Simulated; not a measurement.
# Quasiparticle gap of GaP (F-43m), part 2 of 3

Aim: the quasiparticle gap of GaP (F-43m), starting from HSE06.

HSE06, then G0W0 on it, plane waves, PAW. Known limits of the many-body steps: finite bands, screening cutoff and k mesh; no spin-orbit coupling in G0W0; d shells not analysed.

So far. Step 2 (The starting point: HSE06): Over mesh and listed points the gap is 2.262 eV, from k = Γ to k = (-0.450, -0.450, 0.000). The least direct gap found is 2.799 eV, at k = Γ. On the 6×6×6 mesh alone the same run gives 2.290 eV, so that mesh misses an edge of HSE06: 2.290 − 2.262 = +0.028 eV.

In doubt: masses and optical values from hybrid runs of this build are listed as unsure, which bears on the screening that GW takes from such a start.

### 3. G0W0 on the 8×8×8 mesh

G0W0 replaces the xc potential by a self-energy built once from the orbitals of the start. Levels are corrected in the window of bands that the input names, at points of the mesh.

This step: G0W0 on HSE06, plane waves, PAW.

Contents of input.yaml:

```yaml
crystal:
  lattice:
    - [0.0, 2.72525, 2.72525]
    - [2.72525, 0.0, 2.72525]
    - [2.72525, 2.72525, 0.0]
  atoms:
    - { symbol: Ga, position: [0.0, 0.0, 0.0] }
    - { symbol: P, position: [0.25, 0.25, 0.25] }
kpoints:
  mp_grid: { grid: [8, 8, 8] }
hamiltonian:
  xc: hse06
  pseudopotentials: { kind: paw, source: dft }
scf:
  occupations: { method: fixed }
gw:
  n_empty_bands: 363
  ecut_chi: 250
  qp_bands: [v2, c2]
  qp_kpoints: band_edges
  screening: { model: contour_deformation }
```

Run with:

```bash
$ dft run input.yaml --threads 3 --pin off --max-ram 92160MiB --backend cuda --events-out ev --progress --plain --runs-dir out --devices 1 --max-vram 13GiB
```

Numbers of over 12 decimals in the logs are rounded to 6 here.

Log:

```text
GPUs: using 1 of 1 available (devices: 1).
[...]
GPU FFT provider: cuFFT
GPU libraries: cuBLAS 13.8.2, cuFFT 12.4.0, cuSOLVER 12.3.4
Crystal: 2 atoms, lattice volume = 40.481 Å³
Basis set: ecut = 1020 eV, 2975 PW (Γ)
Bands: 17, of which v1, the nominal top of the filled ones, is band 13 counted from 1 (12 counted from 0)
Symmetry: 24 space group operations
[...]
k-points: 29 of 512 (time reversal used)
[...]
GPU buffer pool allocated for 91125 grid points (all kernels)
[...]
SCF iter   1: F=—  HF=-9170.602235 eV  |F-HF|=—  |Δ(HF+E_count)|=         —  Δρ=3.78e-2  dr2=6.27e-1  ethr=1.00e-1  ⟨swp⟩=5.5  Hψ=1489  notcnv=0
[...]
SCF iter   5: F=-9170.530560 eV  HF=-9170.530542 eV  |F-HF|=1.76e-5  |Δ(HF+E_count)|=   3.50e-4  Δρ=5.00e-4  dr2=4.81e-5  ethr=1.87e-7  ⟨swp⟩=3.2  Hψ=2548  notcnv=0  defer=1
SCF 1 stopped early in 5 iterations: F = -9170.530560 eV  dr2 = 4.81e-5
[...]
GPU FFT provider: cuFFT
GPU libraries: cuBLAS 13.8.2, cuFFT 12.4.0, cuSOLVER 12.3.4
[...]
GPU buffer pool allocated for 91125 grid points (all kernels)
[...]
Frozen-core exchange: fock
SCF iter   1: F=—  HF=-9171.618891 eV  |F-HF|=—  |Δ(HF+E_count)|=         —  Δρ=1.87e-2  dr2=5.73e-2  ethr=1.85e-6  ⟨swp⟩=7.2  Hψ=2717  notcnv=0
[...]
SCF iter   7: F=-9171.610684 eV  HF=-9171.610684 eV  |F-HF|=9.78e-8  |Δ(HF+E_count)|=   1.27e-5  Δρ=2.96e-5  dr2=2.17e-7  ethr=1.96e-8  ⟨swp⟩=4.0  Hψ=1709  notcnv=0
SCF 2 stopped early in 7 iterations: F = -9171.610684 eV  dr2 = 2.17e-7
hybrid outer 1: dexx = +9.325e-3 eV, tail = 1.25e-5 eV
GPU FFT provider: cuFFT
GPU libraries: cuBLAS 13.8.2, cuFFT 12.4.0, cuSOLVER 12.3.4
GPU buffer pool allocated for 91125 grid points (all kernels)
[...]
Frozen-core exchange: fock
SCF iter   1: F=—  HF=-9171.610461 eV  |F-HF|=—  |Δ(HF+E_count)|=         —  Δρ=8.99e-5  dr2=9.22e-7  ethr=2.40e-7  ⟨swp⟩=2.5  Hψ=1118  notcnv=0
[...]
SCF iter   2: F=-9171.610461 eV  HF=-9171.610461 eV  |F-HF|=4.92e-8  |Δ(HF+E_count)|=   1.16e-7  Δρ=2.13e-5  dr2=8.76e-8  ethr=2.88e-10  ⟨swp⟩=2.1  Hψ=2731  notcnv=0
SCF 3 converged in 2 iterations: F = -9171.610461 eV  dr2 = 8.76e-8
[...]
NSCF: frozen V_eff on 29 k-points
Exchange-term sweep: 0 of 29 (spin, k) points
Exchange-term sweep: 2 of 29 (spin, k) points
Exchange-term sweep: 3 of 29 (spin, k) points
Exchange-term sweep: 5 of 29 (spin, k) points
Exchange-term sweep: 6 of 29 (spin, k) points
Exchange-term sweep: 8 of 29 (spin, k) points
Exchange-term sweep: 9 of 29 (spin, k) points
Exchange-term sweep: 11 of 29 (spin, k) points
Exchange-term sweep: 12 of 29 (spin, k) points
Exchange-term sweep: 14 of 29 (spin, k) points
Exchange-term sweep: 15 of 29 (spin, k) points
Exchange-term sweep: 16 of 29 (spin, k) points
Exchange-term sweep: 18 of 29 (spin, k) points
Exchange-term sweep: 19 of 29 (spin, k) points
Exchange-term sweep: 21 of 29 (spin, k) points
Exchange-term sweep: 22 of 29 (spin, k) points
Exchange-term sweep: 24 of 29 (spin, k) points
Exchange-term sweep: 25 of 29 (spin, k) points
Exchange-term sweep: 27 of 29 (spin, k) points
Exchange-term sweep: 28 of 29 (spin, k) points
Exchange-term sweep: 29 of 29 (spin, k) points
G₀W₀ screening: q 1/29
[... further progress lines ...]
[...]
Free energy (F): -9171.610461 eV
Frozen-core exchange: fock
[...]
Internal energy: -9171.610461 eV  (E = F + TS)
E sigma→0 (E₀):  -9171.610461 eV
Fermi energy:    7.431761 eV
[...]
--- Band table (eV; the first three rows and the last of 29) ---
  k-point 0: bands = [... 9 lower, -6.3506, 7.4318, 7.4318, 7.4318, 10.2276, 12.2045]
  k-point 1: bands = [... 9 lower, -6.1341, 5.7545, 7.1896, 7.1896, 10.8184, 12.5783]
  k-point 2: bands = [... 9 lower, -5.5162, 3.2639, 6.7220, 6.7220, 10.4704, 13.1123]
  k-point 28: bands = [... 9 lower, -3.0530, 0.3573, 3.5314, 3.7369, 12.9345, 13.4144]
  guard bands above this table: 2 of the run's 17 bands. The solve was not asked for them (output.publish_guard_bands: true or output.eigenvalues: true publishes all)
--- G₀W₀: contour deformation, 7 samples at zero and on the imaginary axis and 2 off it, 512 q-points, 363 empty bands' worth ---
  eigenvalues of the whole cell's RPA ε∞ on this k-mesh (on a slab, of 1 + 4πα/V) = 7.7727, 7.7727, 7.7727; static W/v taken at q = 0 is 0.128656
  bands read: the sum over 376 bands ends inside a degenerate multiplet in 5 slots, whose members it reads at an even weight; the widest, k=0: bands 376 to 378 (counted from 1) at 1/3 each
  gw.qp_kpoints: band_edges: 14 of 29 stored k-points solved, in 1 pass; an edge of the gap read off the rows below is read off those points alone
    valence top: of the k-points left out ik 10 came nearest to being solved in a further pass, in band 13 (counted from 1, as in the quasiparticle table): it holds the edge there only if its correction is more favourable than any solved in that band by at least 0.682 eV; those differ by 0.074 eV
    conduction bottom: of the k-points left out ik 19 came nearest to being solved in a further pass, in band 14 (counted from 1, as in the quasiparticle table): it holds the edge there only if its correction is more favourable than any solved in that band by at least 0.581 eV; those differ by 0.130 eV
    ik  band        ε_KS         Σx   Σc(E_QP)       V_xc       Z   E_QP_lin       E_QP  E_QP is
     0    12      7.4318   -16.9834     0.9606   -15.6297  0.7916     7.0375     7.0387  root
     0    13      7.4318   -16.9834     0.9606   -15.6297  0.7916     7.0375     7.0387  root
     0    14     10.2276   -10.3626    -4.1633   -14.3905  0.8027    10.0925    10.0923  root
     0    15     12.2045    -7.2788    -4.2515   -11.4176  0.7984    12.0919    12.0918  root
     1    12      7.1896   -16.8020     1.0124   -15.3984  0.7907     6.7972     6.7984  root
     1    13      7.1896   -16.8020     1.0124   -15.3984  0.7907     6.7972     6.7984  root
     1    14     10.8184    -9.5365    -4.1687   -13.5839  0.8006    10.6973    10.6971  root
     1    15     12.5783    -7.3677    -4.3535   -11.5991  0.7942    12.4563    12.4561  root
     2    12      6.7220   -16.6012     1.1483   -15.0653  0.7884     6.3331     6.3344  root
     2    13      6.7220   -16.6012     1.1483   -15.0653  0.7884     6.3331     6.3344  root
     2    14     10.4704    -8.8914    -4.0451   -12.8247  0.8049    10.3586    10.3584  root
     2    15     13.1123    -7.2226    -4.4969   -11.5829  0.7889    12.9760    12.9757  root
     3    12      6.3533   -16.5208     1.2683   -14.8691  0.7862     5.9686     5.9699  root
     3    13      6.3533   -16.5208     1.2683   -14.8691  0.7862     5.9686     5.9699  root
     3    14     10.0818    -8.9901    -3.9434   -12.8255  0.8069     9.9738     9.9737  root
     3    15     13.1327    -6.8822    -4.4605   -11.2047  0.7908    12.9948    12.9945  root
     4    12      6.2196   -16.5018     1.3129   -14.8074  0.7854     5.8368     5.8381  root
     4    13      6.2196   -16.5018     1.3129   -14.8074  0.7854     5.8368     5.8381  root
     4    14      9.9423    -9.0594    -3.9097   -12.8627  0.8075     9.8360     9.8359  root
     4    15     13.0453    -6.7679    -4.4217   -11.0532  0.7925    12.9092    12.9088  root
     5    12      6.7458   -16.4815     1.1172   -14.9783  0.7889     6.3586     6.3598  root
     5    13      6.7458   -16.4815     1.1172   -14.9783  0.7889     6.3586     6.3598  root
     5    14     11.3370    -8.6706    -4.1963   -12.7788  0.7977    11.2489    11.2488  root
     5    15     11.7847    -8.5675    -4.1965   -12.5744  0.7996    11.5954    11.5951  root
     8    12      5.1906   -16.1257     1.5212   -14.2487  0.7785     4.8333     4.8347  root
     8    13      5.8827   -16.3302     1.4067   -14.5476  0.7832     5.5055     5.5069  root
     8    14     10.8639    -8.8782    -4.0419   -12.8038  0.8021    10.7477    10.7475  root
     8    15     12.7832    -6.7297    -4.3824   -10.9468  0.7943    12.6182    12.6178  root
    11    12      6.0089   -15.9924     1.2781   -14.3391  0.7853     5.6323     5.6337  root
    11    13      7.1427   -16.8562     1.0368   -15.4271  0.7903     6.7492     6.7504  root
    11    14     11.4292    -9.4229    -4.3314   -13.6513  0.7949    11.3263    11.3262  root
    11    15     12.5740    -7.5589    -4.2298   -11.6081  0.7967    12.3938    12.3934  root
    12    12      5.6140   -16.1400     1.4802   -14.2903  0.7812     5.2431     5.2445  root
    12    13      5.6140   -16.1400     1.4802   -14.2903  0.7812     5.2431     5.2445  root
    12    14     10.3701    -7.2696    -3.8493   -10.9957  0.8098    10.2470    10.2468  root
    12    15     12.0294    -7.5012    -4.3299   -11.6603  0.7969    11.8590    11.8586  root
    17    12      4.7950   -16.0069     1.7534   -13.9041  0.7736     4.4441     4.4456  root
    17    13      4.7950   -16.0069     1.7534   -13.9041  0.7736     4.4441     4.4456  root
    17    14      9.7606    -7.1152    -3.7042   -10.6818  0.8134     9.6231     9.6230  root
    17    15     10.7054    -7.0163    -3.9631   -10.8328  0.8082    10.5590    10.5588  root
[...]
20    12      4.5056   -15.9640     1.8486   -13.7749  0.7704     4.1636     4.1651  root
    20    13      4.5056   -15.9640     1.8486   -13.7749  0.7704     4.1636     4.1651  root
    20    14      9.7188    -6.6135    -3.6724   -10.1143  0.8157     9.5475     9.5472  root
    20    15      9.9994    -7.5658    -3.8215   -11.2798  0.8098     9.8920     9.8919  root
    23    12      3.9940   -15.9281     1.9608   -13.6514  0.7641     3.6767     3.6781  root
    23    13      5.3430   -15.9990     1.5425   -14.0906  0.7795     4.9755     4.9770  root
    23    14     11.7975    -8.6328    -4.2969   -12.8098  0.7943    11.6777    11.6775  root
    23    15     12.5456    -6.3561    -4.2796   -10.4447  0.7985    12.3550    12.3546  root
    28    12      3.5314   -15.7599     2.2037   -13.2586  0.7558     3.2322     3.2338  root
    28    13      3.7369   -15.1619     2.0163   -12.8269  0.7623     3.4166     3.4183  root
    28    14     12.9345    -6.9681    -4.3167   -11.0666  0.7901    12.7169    12.7163  root
    28    15     13.4144    -8.5580    -4.9778   -13.4044  0.7692    13.2833    13.2830  root
```

Elapsed: 4.3 min, on 1 × NVIDIA H100 80GB HBM3 (shared by 6 runs) with 3 threads of AMD EPYC 7R13 (Zen 3), shared host; peak memory 9.6 GiB.

This step gave:

```yaml
bands_summed: 376
rpa_eps_infinity_on_this_mesh_eigenvalues: 7.773, 7.773, 7.773
plane_waves_in_the_screening_matrix: 339
q_points_in_the_mesh: 512
g0w0_gap_over_the_corrected_points: 2.509 eV
k_of_the_valence_top: 0, 0, 0
k_of_the_conduction_bottom: 0, -0.5, -0.5
starting_gap_on_the_mesh: 2.287 eV
z_at_the_valence_top: 0.7916
z_at_the_conduction_bottom: 0.8157
least_direct_g0w0_gap_over_the_corrected_points: 3.054 eV
```

Over 14 of 29 irreducible mesh points the G0W0 gap is 2.509 eV, from k = Γ to k = (0.000, -0.500, -0.500). The HSE06 gap of this run on the mesh is 2.287 eV. The two states that bound the G0W0 gap lie that far apart at the start, so the correction of the gap is 2.509 − 2.287 = +0.222 eV. The start of this run differs from the step before in mesh (6×6×6 and 8×8×8), files (soft_1 PAW and hard PAW) and plane-wave cutoff (420 eV and 1020 eV).

Labels follow the order of the start: v1 is the top filled band, c1 the lowest empty one; levels that stay degenerate share a row, the window can cut a multiplet, doubted levels are not marked in this list, bands outside the window were not corrected, and the list may be a part of the corrected levels. The levels before and after the correction (eV, zero at the valence-band top of each column):

```csv
,conduction bottom,valence top
HSE06,2.29,0.00
G0W0,2.51,0.00
```

```
                     level  occupation  energy (eV)
HSE06              Γ v2-v1           2        0.000
HSE06                 Γ c1           0        2.796
HSE06                 Γ c2           0        4.773
HSE06  (0 -0.5 -0.5) v2-v1           2       -2.926
HSE06     (0 -0.5 -0.5) c1           0        2.287
HSE06     (0 -0.5 -0.5) c2           0        2.568
 G0W0              Γ v2-v1           2        0.000
 G0W0                 Γ c1           0        3.054
 G0W0                 Γ c2           0        5.053
 G0W0  (0 -0.5 -0.5) v2-v1           2       -2.874
 G0W0     (0 -0.5 -0.5) c1           0        2.509
 G0W0     (0 -0.5 -0.5) c2           0        2.853
```

The parts of the quasiparticle energy for the two states that bound the G0W0 gap, in eV on the run's own scale (QP = start + Σx + Σc − Vxc, with Σc at the quasiparticle energy):

| edge | k | band | start | Σx | Σc | Vxc | Z | QP |
| --- | --- | --- | --- | --- | --- | --- | --- | --- |
| valence top | Γ | 12 | 7.432 | −16.983 | 0.961 | −15.630 | 0.792 | 7.039 |
| conduction bottom | (0.000, -0.500, -0.500) | 14 | 9.719 | −6.614 | −3.672 | −10.114 | 0.816 | 9.547 |

For a hybrid start, Vxc holds its share of exact exchange.

[end of part 2 of 3]

[Paths, hosts, dates, memory and timing lines, banners, echoed tables and standing remarks are left out of the program output.]

[Logs are printed without paths, hosts, clocks, repeated set-up lines and the standing remarks that a program may print on its own settings, such as how far it seeks lower states.]

[Runs of the session that timed out or met a known fault of the program may be left out.]

[Cells called generated may have been cut or substituted from an entry of the Crystallography Open Database or the Materials Project.]

[Hosts, paths, dates, database ids (printed as entryN), source tags and the programs' standing remarks are cut or masked in the printed files.]

[Where an RPA ε∞ is given, it is that of the G0W0 mesh and is not shown converged in it. Names of k-points follow the symmetry that the program found, which can be lower than the space group named. Band edges on a path are those of the sampled points; other points can move an edge, and change direct to indirect where valleys lie close.]

[Hybrid gaps are those of their k-mesh and are not shown converged in it.]
